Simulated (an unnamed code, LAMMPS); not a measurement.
## Electronic structure of glassy 75SiO2-10Al2O3-5Li2O-5CaO-5Cr2O3 (mol %) (130 atoms)

What does DFT give for glassy 75SiO2-10Al2O3-5Li2O-5CaO-5Cr2O3 (mol %) (130 atoms) as built?

Main program and level: unnamed code; Kohn-Sham DFT, LDA, PAW (set soft_2), plane waves.

### Step 1. The structure

The cell holds 130 atoms: 30 Si, 8 Al, 4 Li, 2 Ca, 4 Cr and 82 O. Its edges and angles: a = 11.919 Å, b = 11.919 Å, c = 11.919 Å, α = 90.0°, β = 90.0°, γ = 90.0°. 130 atoms (30 Si, 8 Al, 4 Li, 2 Ca, 4 Cr, 82 O) placed at random at 2.52 g/cm³, melted at 4000 K for 10 ps at fixed volume with the Morse and Coulomb pair potential with partial charges (Pedone, Malavasi, Menziani, Cormack and Segre, J. Phys. Chem. B 110, 11780 (2006)). Quenched from 4000 K to 300 K at 30 K/ps and fixed volume, held 10 ps at zero pressure, then minimised at fixed cell.

Before any run, some limits are plain. The quench rate of 30 K/ps far exceeds what a furnace or splat quench reaches, so expect more defects and frozen-in strain than in a real sample. The starting topology of bonds comes from the classical model, and needn't be the one that DFT or experiment would give. Without a Hubbard term or exact exchange, open shells on Cr are likely too delocalised. Sampling is at Γ alone, for a cell whose shortest periodic width is 12 Å.

### Step 2. Making the structure

A classical potential makes the cell, at a small fraction of what the same run would cost in DFT.

This step: classical MD, Morse and Coulomb pair potential with partial charges (Pedone, Malavasi, Menziani, Cormack and Segre, J. Phys. Chem. B 110, 11780 (2006)) (LAMMPS 22 Jul 2025 - Update 4).

The input, in.lmp:

```
# melt-quench of Si30Al8Li4Ca2Cr4O82
units metal
atom_style charge
boundary p p p
region box block 0 12.0966 0 12.0966 0 12.0966
create_box 6 box
mass 1 28.0850   # Si
mass 2 26.9815   # Al
mass 3 6.9400   # Li
mass 4 40.0780   # Ca
mass 5 51.9961   # Cr
mass 6 15.9990   # O
create_atoms 1 random 30 802403 NULL overlap 1.5 maxtry 2000
create_atoms 2 random 8 802410 NULL overlap 1.5 maxtry 2000
create_atoms 3 random 4 802417 NULL overlap 1.5 maxtry 2000
create_atoms 4 random 2 802424 NULL overlap 1.5 maxtry 2000
create_atoms 5 random 4 802431 NULL overlap 1.5 maxtry 2000
create_atoms 6 random 82 802438 NULL overlap 1.5 maxtry 2000
pair_style hybrid/overlay pedone 5.5 coul/long 8.0
pair_coeff * * coul/long
pair_coeff 1 6 pedone 0.340554 2.006700 2.100000 1   # Si-O
pair_coeff 2 6 pedone 0.361581 1.900442 2.164818 0.9   # Al-O
pair_coeff 3 6 pedone 0.001114 3.429506 2.681360 1   # Li-O
pair_coeff 4 6 pedone 0.030211 2.241334 2.923245 5   # Ca-O
pair_coeff 5 6 pedone 0.399561 1.785079 2.340810 1   # Cr-O
pair_coeff 6 6 pedone 0.042395 1.379316 3.618701 22   # O-O
set type 1 charge 2.4
set type 2 charge 1.8
set type 3 charge 0.6
set type 4 charge 1.2
set type 5 charge 1.8
set type 6 charge -1.2
kspace_style pppm 1.0e-4
neigh_modify delay 0 every 1 check yes
# [... 22 lines left out ...]
thermo 1666
fix md all npt temp 300 300 0.2 iso 0 0 2
run 5000 post no
unfix md
thermo 100
min_style cg
minimize 0 1e-3 2000 20000
write_dump all custom glass.dump id type xs ys zs modify sort id
```

Run with:

```sh
> lmp -in in.lmp -log none -nocite
```

Numbers of over 12 decimals in the logs are rounded to 6 here.

The log of the run:

```text
LAMMPS (22 Jul 2025 - Update 4)
Created orthogonal box = (0 0 0) to (12.0966 12.0966 12.0966)
Created 30 atoms
Created 8 atoms
Created 4 atoms
Created 2 atoms
Created 4 atoms
Created 82 atoms
PPPM initialization ...
  G vector (1/distance) = 0.39310738
  grid = 15 15 15
  estimated relative force accuracy = 3.5207147e-05
   Step          Time           Temp          PotEng         Press         Density
         0   0              0             -3.3827624      494844.74      2.5200012
        88   0.176          0             -15.592637     -31662.27       2.5200012
Minimization stats:
[... 38 lines left out ...]
     71638   143.276        310.2389      -15.752838     -7445.1193      2.596655
     72667   145.334        290.41183     -15.755581     -3122.0513      2.6340677
   Step          Time           Temp          PotEng         Press         Density
     72667   145.334        290.41183     -15.755527     -3077.7269      2.6340677
     72688   145.376        290.41183     -15.794044      136.10038      2.6340677
Minimization stats:
  Stopping criterion = linesearch alpha is zero
  Energy initial, next-to-last, final =
     -15.7555269193177  -15.7940435509581  -15.7940435509581
  Force two-norm initial, final = 14.889587 0.35434459
  Iterations, force evaluations = 21 73
```

### Step 3. Plane-wave single point

The electrons are solved once, with the atoms held.

The input, input.yaml:

```yaml
crystal:
  lattice:
    - [11.91941, 0.0, 0.0]
    - [0.0, 11.91941, 0.0]
    - [0.0, 0.0, 11.91941]
  atoms:
    - { symbol: Si, position: [0.58678, 0.22434, 0.84691] }
    - { symbol: Si, position: [0.6541, 0.62444, 0.94072] }
    - { symbol: Si, position: [0.6862, 0.82017, 0.58913] }
    - { symbol: Si, position: [0.52584, 0.19945, 0.30938] }
    - { symbol: Si, position: [0.96882, 0.35843, 0.77774] }
    - { symbol: Si, position: [0.04445, 0.80202, 0.84381] }
    - { symbol: Si, position: [0.8255, 0.55593, 0.10726] }
    - { symbol: Si, position: [0.23128, 0.91111, 0.99856] }
    - { symbol: Si, position: [0.71086, 0.43347, 0.78513] }
    - { symbol: Si, position: [0.48002, 0.64353, 0.56837] }
    - { symbol: Si, position: [0.31336, 0.53581, 0.21219] }
    - { symbol: Si, position: [0.26547, 0.13916, 0.33858] }
    - { symbol: Si, position: [0.9547, 0.11727, 0.7995] }
    - { symbol: Si, position: [0.79283, 0.86145, 0.92537] }
    - { symbol: Si, position: [0.33113, 0.8514, 0.4968] }
    - { symbol: Si, position: [0.25146, 0.37687, 0.57145] }
    - { symbol: Si, position: [0.18733, 0.13555, 0.57952] }
    - { symbol: Si, position: [0.2257, 0.76533, 0.30064] }
    - { symbol: Si, position: [0.41047, 0.93015, 0.82668] }
    - { symbol: Si, position: [0.50085, 0.01971, 0.60898] }
    - { symbol: Si, position: [0.04851, 0.58679, 0.97682] }
    - { symbol: Si, position: [0.32855, 0.69072, 0.76371] }
    - { symbol: Si, position: [0.39751, 0.55777, 0.96119] }
    - { symbol: Si, position: [0.77189, 0.15358, 0.38264] }
    - { symbol: Si, position: [0.59962, 0.11352, 0.08864] }
    - { symbol: Si, position: [0.01647, 0.72623, 0.45542] }
    - { symbol: Si, position: [0.87673, 0.34416, 0.22699] }
    - { symbol: Si, position: [0.35215, 0.33541, 0.81582] }
    - { symbol: Si, position: [0.14164, 0.33765, 0.22032] }
    - { symbol: Si, position: [0.44905, 0.42665, 0.41401] }
    - { symbol: Al, position: [0.49014, 0.86858, 0.06154] }
    - { symbol: Al, position: [0.08326, 0.9832, 0.19171] }
    [... 92 atom lines left out ...]
    - { symbol: O, position: [0.1933, 0.48828, 0.53826] }
    - { symbol: O, position: [0.39668, 0.4771, 0.30186] }
    - { symbol: O, position: [0.72556, 0.94962, 0.86034] }
    - { symbol: O, position: [0.40103, 0.141, 0.30995] }
    - { symbol: O, position: [0.72383, 0.74189, 0.93782] }
    - { symbol: O, position: [0.30108, 0.37882, 0.70083] }
magnetization:
  spin_polarized: true
kpoints:
  mp_grid: { grid: [1, 1, 1] }
hamiltonian:
  xc: lda
scf:
  occupations: { method: fermi_dirac, width: 0.025 }
output:
  forces: true
  stress: true
  populations: true
  dos:
    method: { smearing: { sigma: 0.15 } }
    de: 0.1
    projected: { site_lists: { Al: [Al], Ca: [Ca], Cr: [Cr], Li: [Li], O: [O] } }
  eigenvalues: true
  write_density: true
  write_potential: true
  volumetric_format: npy
```

Run with:

```sh
> dft run input.yaml --threads 8 --pin off --max-ram 15872MiB --backend cpu --events-out ev --progress --plain --runs-dir out
```

The log of the run:

```text
Engine: dft, aarch64-unknown-linux-gnu
Pseudopotentials: kind: paw
Pseudopotential: Si, paw, valence charge 4, recommended cutoff 420 eV (normal), Si.paw
Pseudopotential: Al, paw, valence charge 3, recommended cutoff 420 eV (normal), Al.paw
Pseudopotential: Li, paw, valence charge 3, recommended cutoff 420 eV (normal), Li.paw
Pseudopotential: Ca, paw, valence charge 10, recommended cutoff 420 eV (normal), Ca.paw
Pseudopotential: Cr, paw, valence charge 14, recommended cutoff 420 eV (normal), Cr.paw
Pseudopotential: O, paw, valence charge 6, recommended cutoff 420 eV (normal), O.paw
[... 3 lines on functional and potentials left out ...]
Crystal: 130 atoms, lattice volume = 1693.418 Å³
Basis set: ecut = 420 eV, 33059 PW (Γ)
Bands: 498, of which v1, the nominal top of the filled ones, is band 362 counted from 1 (361 counted from 0)
Symmetry: 1 space group operations
Space group: P1 (ITA 1), of the structure as read, at distance tolerance 1.2e-4 Å
Magnetic group: BNS 1.1 (UNI 1), of the structure as read, at distance tolerance 1.2e-4 Å
k-points: 1
[... 18 lines on functional and potentials left out ...]
Initial density: superposition of atomic densities (chi_scale 0.1, normalization cell, long waves 27 % of neutral atoms (reshape's long-wave potential 1.27 eV rms, cloud 2.42 Å wide))
Starting moments: Σ|m| = 12 μB on 4 of 130 sites
Initial wavefunctions: pseudopotential atomic-orbital guess
Functional: x = slater, c = lda
SCF iter   1: F=—  HF=-85759.523977 eV  |F-HF|=—  |Δ(HF+E_count)|=         —  Δρ=8.23e-2 (↑7.49e-2 ↓8.23e-2)  dr2=8.55e2  dr2_m=3.51e0  M=13.309 μB ∫|m|=13.746 μB  β_m=0.30  ethr=3.10e-3  ⟨swp⟩=9.5  Hψ=5156  notcnv=0  defer=191
preconditioner: auto → Kerker (q_TF=auto, 2.368 Å⁻¹)  [metal: Δε(μ)=0.026 eV  Ē_g=15.387 eV  σ=0.025 eV  W_gap=0.25  n_scr=388 (ndim 8)  ℏωp=23.3 eV  f_vac=0.084  D(μ)=35.18/eV (n_scr^D=202)]
spin=Collinear: Kerker preconditioning applied to the charge; magnetization (m = ρ↑ − ρ↓) channel mixes plain (no charge-response kernel on spin).
SCF iter   2: F=—  HF=-85723.050297 eV  |F-HF|=—  |Δ(HF+E_count)|=    3.65e1  Δρ=8.05e-2 (↑8.05e-2 ↓4.67e-2)  dr2=3.90e2  dr2_m=1.20e1  M=7.076 μB ∫|m|=8.613 μB  β_m=0.30  ethr=3.10e-3  ⟨swp⟩=4.0  Hψ=2649  notcnv=0  defer=234
SCF iter   3: F=—  HF=-85697.682285 eV  |F-HF|=—  |Δ(HF+E_count)|=    2.54e1  Δρ=5.84e-2 (↑5.84e-2 ↓3.57e-2)  dr2=2.09e2  dr2_m=1.10e1  M=7.132 μB ∫|m|=8.635 μB  β_m=0.30  ethr=3.10e-3  ⟨swp⟩=4.0  Hψ=2346  notcnv=0  defer=249
SCF iter   4: F=—  HF=-85698.724961 eV  |F-HF|=—  |Δ(HF+E_count)|=    1.04e0  Δρ=6.69e-2 (↑6.69e-2 ↓5.48e-2)  dr2=3.84e2  dr2_m=6.73e0  M=7.374 μB ∫|m|=8.359 μB  β_m=0.30  ethr=3.10e-3  ⟨swp⟩=3.0  Hψ=1930  notcnv=0  defer=249
SCF iter   5: F=—  HF=-85683.557949 eV  |F-HF|=—  |Δ(HF+E_count)|=    1.52e1  Δρ=4.17e-2 (↑4.17e-2 ↓1.69e-2)  dr2=1.11e2  dr2_m=4.24e0  M=8.842 μB ∫|m|=9.901 μB  β_m=0.30  ethr=3.10e-3  ⟨swp⟩=3.0  Hψ=1907  notcnv=0  defer=247
SCF iter   6: F=—  HF=-85680.766054 eV  |F-HF|=—  |Δ(HF+E_count)|=    2.79e0  Δρ=3.55e-2 (↑3.55e-2 ↓1.18e-2)  dr2=5.71e1  dr2_m=4.53e0  M=10.192 μB ∫|m|=10.956 μB  β_m=0.30  ethr=3.10e-3  ⟨swp⟩=3.5  Hψ=1692  notcnv=0  defer=250
SCF iter   7: F=—  HF=-85678.982179 eV  |F-HF|=—  |Δ(HF+E_count)|=    1.78e0  Δρ=1.83e-2 (↑1.83e-2 ↓1.54e-2)  dr2=1.50e1  dr2_m=3.07e0  M=11.998 μB ∫|m|=12.419 μB  β_m=1.00  ethr=3.10e-3  ⟨swp⟩=2.5  Hψ=1898  notcnv=0  defer=250
SCF iter   8: F=—  HF=-85677.336454 eV  |F-HF|=—  |Δ(HF+E_count)|=    1.65e0  Δρ=1.15e-2 (↑1.15e-2 ↓4.29e-3)  dr2=1.11e1  dr2_m=4.72e-1  M=12.000 μB ∫|m|=12.518 μB  β_m=0.30  ethr=2.07e-3  ⟨swp⟩=2.0  Hψ=980  notcnv=0  defer=252
SCF iter   9: F=—  HF=-85676.860415 eV  |F-HF|=—  |Δ(HF+E_count)|=   4.76e-1  Δρ=1.06e-2 (↑1.06e-2 ↓3.80e-3)  dr2=8.50e0  dr2_m=3.71e-1  M=11.996 μB ∫|m|=12.564 μB  β_m=0.30  ethr=1.54e-3  ⟨swp⟩=4.0  Hψ=995  notcnv=0  defer=250
Mixer restart at iter 9: flushing history
spin-set hold released at iteration 9 (site moments contracting): the magnetisation degrees of freedom join the quasi-Newton model from the next iteration; the mixer history was flushed
[...]
preconditioner: auto → Resta (q_TF=auto, 2.368 Å⁻¹)  ε∞=3.4  [insulator: Δε(μ)=0.077 eV  Ē_g=15.296 eV  σ=0.025 eV  W_gap=0.65  n_scr=388 (ndim 8)  ℏωp=23.5 eV  f_vac=0.152  D(μ)=12.00/eV (n_scr^D=32)  ε∞_Penn≈3.4  vacuum switching on, ρ_ref=1.7e-2 e/Å³]
spin=Collinear: Resta preconditioning applied to the charge; magnetization (m = ρ↑ − ρ↓) channel mixes plain (no charge-response kernel on spin).
[...]
SCF iter  24: F=—  HF=-85675.127375 eV  |F-HF|=—  |Δ(HF+E_count)|=   8.45e-4  Δρ=3.32e-4 (↑3.32e-4 ↓1.62e-4)  dr2=3.94e-3  dr2_m=3.70e-4  M=12.000 μB ∫|m|=12.632 μB  β_m=0.51  ethr=1.88e-6  ⟨swp⟩=3.0  Hψ=1497  notcnv=0  defer=246
SCF iter  25: F=—  HF=-85675.127528 eV  |F-HF|=—  |Δ(HF+E_count)|=   1.53e-4  Δρ=9.47e-4 (↑9.47e-4 ↓1.02e-4)  dr2=2.72e-2  dr2_m=3.22e-3  M=12.000 μB ∫|m|=12.623 μB  β_m=0.38  ethr=5.44e-7  ⟨swp⟩=4.0  Hψ=1499  notcnv=0  defer=246  recentre
SCF iter  26: F=—  HF=-85675.126833 eV  |F-HF|=—  |Δ(HF+E_count)|=   6.95e-4  Δρ=9.59e-5 (↑9.59e-5 ↓3.13e-5)  dr2=2.78e-4  dr2_m=4.29e-5  M=12.000 μB ∫|m|=12.633 μB  β_m=0.39  ethr=5.44e-7  ⟨swp⟩=2.0  Hψ=1679  notcnv=0  defer=246
SCF iter  27: F=—  HF=-85675.126775 eV  |F-HF|=—  |Δ(HF+E_count)|=   5.82e-5  Δρ=2.96e-5 (↑2.96e-5 ↓2.00e-5)  dr2=4.53e-5  dr2_m=3.17e-6  M=12.000 μB ∫|m|=12.633 μB  β_m=0.44  ethr=3.84e-8  ⟨swp⟩=3.0  Hψ=1135  notcnv=0  defer=246
SCF iter  28: F=—  HF=-85675.126125 eV  |F-HF|=—  |Δ(HF+E_count)|=   6.50e-4  Δρ=2.35e-5 (↑2.35e-5 ↓9.82e-6)  dr2=2.18e-5  dr2_m=2.07e-6  M=12.000 μB ∫|m|=12.633 μB  β_m=0.49  ethr=6.26e-9  ⟨swp⟩=2.0  Hψ=1252  notcnv=0  defer=246
SCF iter  29: F=—  HF=-85675.126124 eV  |F-HF|=—  |Δ(HF+E_count)|=   8.64e-7  Δρ=1.86e-5 (↑1.86e-5 ↓5.07e-6)  dr2=9.83e-6  dr2_m=1.14e-6  M=12.000 μB ∫|m|=12.634 μB  β_m=0.49  ethr=3.01e-9  ⟨swp⟩=2.0  Hψ=1440  notcnv=0  defer=246
SCF iter  30: F=—  HF=-85675.126123 eV  |F-HF|=—  |Δ(HF+E_count)|=   4.73e-7  Δρ=1.27e-5 (↑1.27e-5 ↓2.90e-6)  dr2=5.01e-6  dr2_m=5.71e-7  M=12.000 μB ∫|m|=12.634 μB  β_m=0.47  ethr=1.36e-9  ⟨swp⟩=2.0  Hψ=1390  notcnv=0  defer=246
SCF iter  31: F=—  HF=-85675.126123 eV  |F-HF|=—  |Δ(HF+E_count)|=   2.41e-7  Δρ=2.45e-6 (↑2.45e-6 ↓1.05e-6)  dr2=1.51e-7  dr2_m=1.80e-8  M=12.000 μB ∫|m|=12.634 μB  β_m=0.48  ethr=6.91e-10  ⟨swp⟩=1.5  Hψ=761  notcnv=0  defer=246
SCF iter  32: F=—  HF=-85675.126123 eV  |F-HF|=—  |Δ(HF+E_count)|=   3.22e-9  Δρ=3.31e-6 (↑3.31e-6 ↓8.18e-7)  dr2=3.49e-7  dr2_m=3.59e-8  M=12.000 μB ∫|m|=12.634 μB  β_m=0.48  ethr=1.38e-11  ⟨swp⟩=22.0  Hψ=9090  notcnv=0
SCF iter  33: F=-85675.126123 eV  HF=-85675.126123 eV  |F-HF|=1.76e-8  |Δ(HF+E_count)|=   1.25e-8  Δρ=8.26e-7 (↑8.26e-7 ↓4.05e-7)  dr2=2.47e-8  dr2_m=1.77e-9  M=12.000 μB ∫|m|=12.634 μB  ethr=1.38e-11  ⟨swp⟩=5.5  Hψ=4849  notcnv=0
SCF 1 converged in 33 iterations: F = -85675.126123 eV  dr2 = 2.47e-8
  greatest PAW one-centre occupation: 1.000 electrons in one spin orbital (limit 2), on the Cr atom at site 45 (counted from 0), in its partial waves of l = 0
SCF converged after 33 iterations
Magnetization: 12.0000 μB (368.0000 up, 356.0000 down)
Absolute magnetization: 12.6666 μB (∫|ρ↑−ρ↓|, with the PAW one-centre terms)
Spin contamination: 0.1160 ħ² per cell (⟨S²⟩ above its minimum at these occupations)
Per-site moments (μB) at R_I (Å): [(0.00168086, 0.654355), (3.080121410400828e-5, 0.646960), (0.00123902, 0.637034), (7.863197688286061e-5, 0.668449), (0.00203048, 0.650616), [...]
Free energy (F): -85675.126123 eV
Harris-Foulkes:  -85675.126123 eV  (|F-HF|=1.76e-8)
Internal energy: -85675.100532 eV  (E = F + TS)
E sigma→0 (E₀):  -85675.113328 eV
Entropy (-TS):   -0.025591 eV (-0.197 meV/atom)
Fermi energy:    5.333170 eV
--- Per-component energies (eV) ---
  E_band       = -4739.138364
  E_kinetic    = 18099.030376
  E_local      = -61241.929028  (includes V_loc(G=0)·N_el)
  E_nonlocal   = 5300.002072
  E_hartree    = 23964.428864
  E_xc         = -8808.966080
  E_vxc        = -10451.548322  (∫ρ·V_xc dr)
  E_paw        = -36558.151482  (= ΣΔE_a)
  E_vpaw       = -4373.771628  (= ΣTr[D̂ρ^β])
  E_aug_tail   = 0.215954  (compensation charges beyond the density's cutoff)
  E_ewald      = -26442.681256
  E_core_change = 12.950046  (= ΣΔE_core)
  E_smearing   = -0.025591  (= −TS)
  E_closure    = 0.000000  (closes the sum)
  Σ components = -85675.126123   (vs F -85675.126123, Δ=0.00e0)
--- Forces (eV/Å), atoms counted from 1 ---
  atom   1  Si     0.27194981     1.41232115     0.33984598
  atom   2  Si     1.71385515    -0.27531936     0.48619394
  atom   3  Si    -0.92863163     0.14561850     0.44393171
  atom   4  Si     0.34129002    -0.40246117    -0.76218992
  atom   5  Si     0.18818711    -0.79014614     0.89812066
  atom   6  Si    -0.47260213    -0.22655009     1.35844574
  atom   7  Si     1.83557157     1.12243294    -1.38444798
  atom   8  Si     0.92246040     0.07257748    -1.15527630
  atom   9  Si    -0.25418004    -1.32673123    -0.06511997
  atom  10  Si    -1.14922942     2.21477312     0.54095800
  atom  11  Si    -0.91730604    -1.05567892     0.61142218
  atom  12  Si    -1.15941154     0.76937257    -0.38591102
  atom  13  Si     0.11224752     1.92686374     1.56804143
  atom  14  Si     1.30615169    -1.22295223     0.89017309
[...]
atom 129  O     -0.32670622    -0.13345060    -0.30261072
  atom 130  O      0.22237924     0.17897296    -0.30365572
  max |Σ_I F_I| component: 1.02e-4 eV/Å
--- Stress (GPa, compression-positive) ---
       -2.634651      -0.201759       0.402606
       -0.201760      -1.310552       0.844666
        0.402606       0.844667       0.827325
  P = ⅓ Tr σ = -1.0393 GPa (-10.393 kbar)
--- Band table (eV) ---
  k-point 0 ↑: bands = ["-68.0171", "-67.8468", "-67.7976", "-67.6906", [... 482 levels ...], "13.3682", "13.4206", "13.4608", "13.4662", "13.4792", "13.5319", "13.5523", "13.6028", "13.6209", "13.6809", "13.7006", "13.7290"]
  k-point 0 ↓: bands = ["-65.1270", "-65.1269", "-64.9313", "-64.8903", [... 482 levels ...], "13.4210", "13.4659", "13.4824", "13.4899", "13.5259", "13.5566", "13.6028", "13.6412", "13.6668", "13.7273", "13.7389", "13.7798"]
--- Löwdin populations: 130 sites ---
  site symbol       q [e]    m [muB]
     0     Si      2.2812     0.0100
     1     Si      2.2459     0.0001
     2     Si      2.3706     0.0131
[...]
129      O      6.7688     0.0009
  spilling = 0.012055 (of n_electrons = 724.000000)
```

Run time: 16 min. Hardware: 8 threads of Arm Neoverse N1, shared host; peak memory 4.2 GiB.

In the SCF lines HF is the Harris–Foulkes energy and dr2 the Hartree energy of the density residual, in eV; the loop may stop once dr2 is under the threshold and the program's other checks hold. Hψ counts applications of the Hamiltonian.

The program notes that the stability of the SCF solution was not settled.

The run gave:

```yaml
free_energy: -85675.1261 eV
free_energy_per_atom: -659.0394 eV/atom
scf_cycles: 33
pressure: -1.039 GPa
r_m_s_force_component: 0.8571 eV/Å
longest_force: 3.314 eV/Å
fermi_energy: 5.333 eV
levels_partly_filled_by_over_2_per_cent: 2
total_moment: 12 μB
absolute_moment: 12.67 μB
spilling_of_the_projection: 0.01205
```

Length of the force by element:

| element | coordination | atoms | mean length of the force (eV/Å) | spread | least | most |
| --- | --- | --- | --- | --- | --- | --- |
| Al | all | 8 | 0.916 | 0.381 | 0.387 | 1.39 |
| Ca | all | 2 | 0.854 | 0.0385 | 0.815 | 0.892 |
| Cr | all | 4 | 1.39 | 0.210 | 1.04 | 1.58 |
| Li | all | 4 | 0.411 | 0.117 | 0.230 | 0.555 |
| O | all | 82 | 1.23 | 0.744 | 0.156 | 3.31 |
| Si | all | 30 | 1.69 | 0.665 | 0.293 | 2.98 |

Löwdin charges by element (they lack the spilled electrons, 0.067 e an atom on average):

```
element  coordination  atoms  mean charge (e)  spread   least    most
     Al           all      8             1.29  0.0384    1.21    1.33
     Ca           all      2             1.78  0.0054    1.78    1.79
     Cr           all      4             1.29  0.0201    1.27    1.31
     Li           all      4            0.822  0.0146   0.797   0.836
      O           all     82           -0.793  0.0493  -0.985  -0.711
     Si           all     30             1.71   0.038    1.63    1.79
```

Magnetic moments by element:

| element | coordination | atoms | mean moment (μB) | spread | least | most |
| --- | --- | --- | --- | --- | --- | --- |
| Al | all | 8 | 6.0e-4 | 8.0e-4 | 0 | 0.0021 |
| Ca | all | 2 | 0.0018 | 0.001 | 7.0e-4 | 0.0028 |
| Cr | all | 4 | 2.25 | 0.102 | 2.09 | 2.34 |
| Li | all | 4 | 3.0e-4 | 3.0e-4 | 0 | 9.0e-4 |
| O | all | 82 | 0.0021 | 0.008 | -0.0112 | 0.0427 |
| Si | all | 30 | 8.0e-4 | 0.0011 | 0 | 0.0046 |

Density of states as counts of states in windows of 1 eV (from the Fermi level), total and the larger projections:

```
from (eV)  to (eV)  total up  total down   O p  Cr d
      -14      -13       0.0         0.0   0.0   0.0
      -13      -12       1.5         1.5   1.9   0.0
      -12      -11       5.9         5.9   7.9   0.0
      -11      -10       8.3         8.3  11.4   0.0
      -10       -9      12.2        12.1  17.5   0.1
       -9       -8      21.8        21.5  33.0   0.3
       -8       -7      21.3        19.8  31.8   1.0
       -7       -6      26.7        27.2  43.8   1.5
       -6       -5      43.2        42.5  74.9   1.9
       -5       -4      43.2        43.7  79.3   1.6
       -4       -3      41.8        42.4  79.0   1.3
       -3       -2      20.1        21.2  39.2   0.5
       -2       -1       5.2         0.0   1.1   4.0
       -1        0       6.4         0.0   1.5   4.6
        0        1       7.9         1.0   2.0   6.0
        1        2       1.1        14.9   1.8  12.0
        2        3       2.0         6.6   1.0   3.4
        3        4       8.8         8.4   1.1   0.1
        4        5      14.9        15.0   2.3   0.1
```

Between -26 and -14 eV lie 176 more states.

The stored curve holds about 680 of the 724 electrons; the rest, give or take the few that broadening carries across the Fermi level, lie in deeper levels below its range.

Not all projections were asked for or kept, so they needn't add up to the total.

[end of part 1 of 2]

[Logs are printed without paths, hosts, clocks, repeated set-up lines and the standing remarks that a program may print on its own settings, such as how far it seeks lower states.]

[Hosts, paths, dates, database ids (printed as entryN), source tags and the programs' standing remarks are cut or masked in the printed files.]
